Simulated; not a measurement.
# Calculated records

### Energy and forces of P6_3/mmc (COD entry) Sr2MgAl3, size series (1728 atoms)

The cell holds 1728 atoms: 576 Sr, 288 Mg and 864 Al. Cell: a = 38.219 Å, b = 38.219 Å, c = 40.560 Å, α = 90.0°, β = 90.0°, γ = 120.0°. It derives from Sr2MgAl3 (P6_3/mmc, COD entry), repeated 6×6×4. P6_3/mmc (COD entry) Sr2MgAl3 (cell 6.37, 6.37, 10.14, 90, 90, 120), 6 x 6 x 4 conventional cells; every coordinate displaced by a Gaussian of 0.08 A.

- method: Kohn-Sham DFT, PBE, PAW (set soft_2), localised support functions (medium) (and 3 further levels or steps)
- program: unnamed code
- settings of one run: cutoff 420 eV, 1×1×1 k-mesh, cold occupations, smearing width 0.15 eV, threads 32, outputs asked (dos, forces, populations, stress, write_density, write_potential), repeats 1×1×1, support accuracy medium, density matrix full, support spacing 0.246777 Å, support radius 4.61573 Å, PAW set soft 2
- cost: 4 runs, 4 min in all on 1 × NVIDIA GB200 with 32 threads of Arm Neoverse V2, shared host (the runs of this entry)
- notes: One k-point samples the zone, so gaps and level spacings can miss the band edges. The program’s warnings: band table not solved further and symmetry auto disabled.
- free energy per atom: -1770.8855 eV/atom
- density: 2.614 g/cm³
- pressure: -4.275 GPa
- r.m.s. force component: 0.1983 eV/Å
- wall time of the 4 DFT runs: 4 min

200 levels are partly filled, by over 2 % (at Γ alone), as in a metal. By these cutoffs 99 % of Al atoms have 12, 99 % of Mg atoms have 12 and all Sr atoms have 16 bonded neighbours.

[Hosts, paths, dates, database ids (printed as entryN), source tags and the programs' standing remarks are cut or masked in the printed files.]
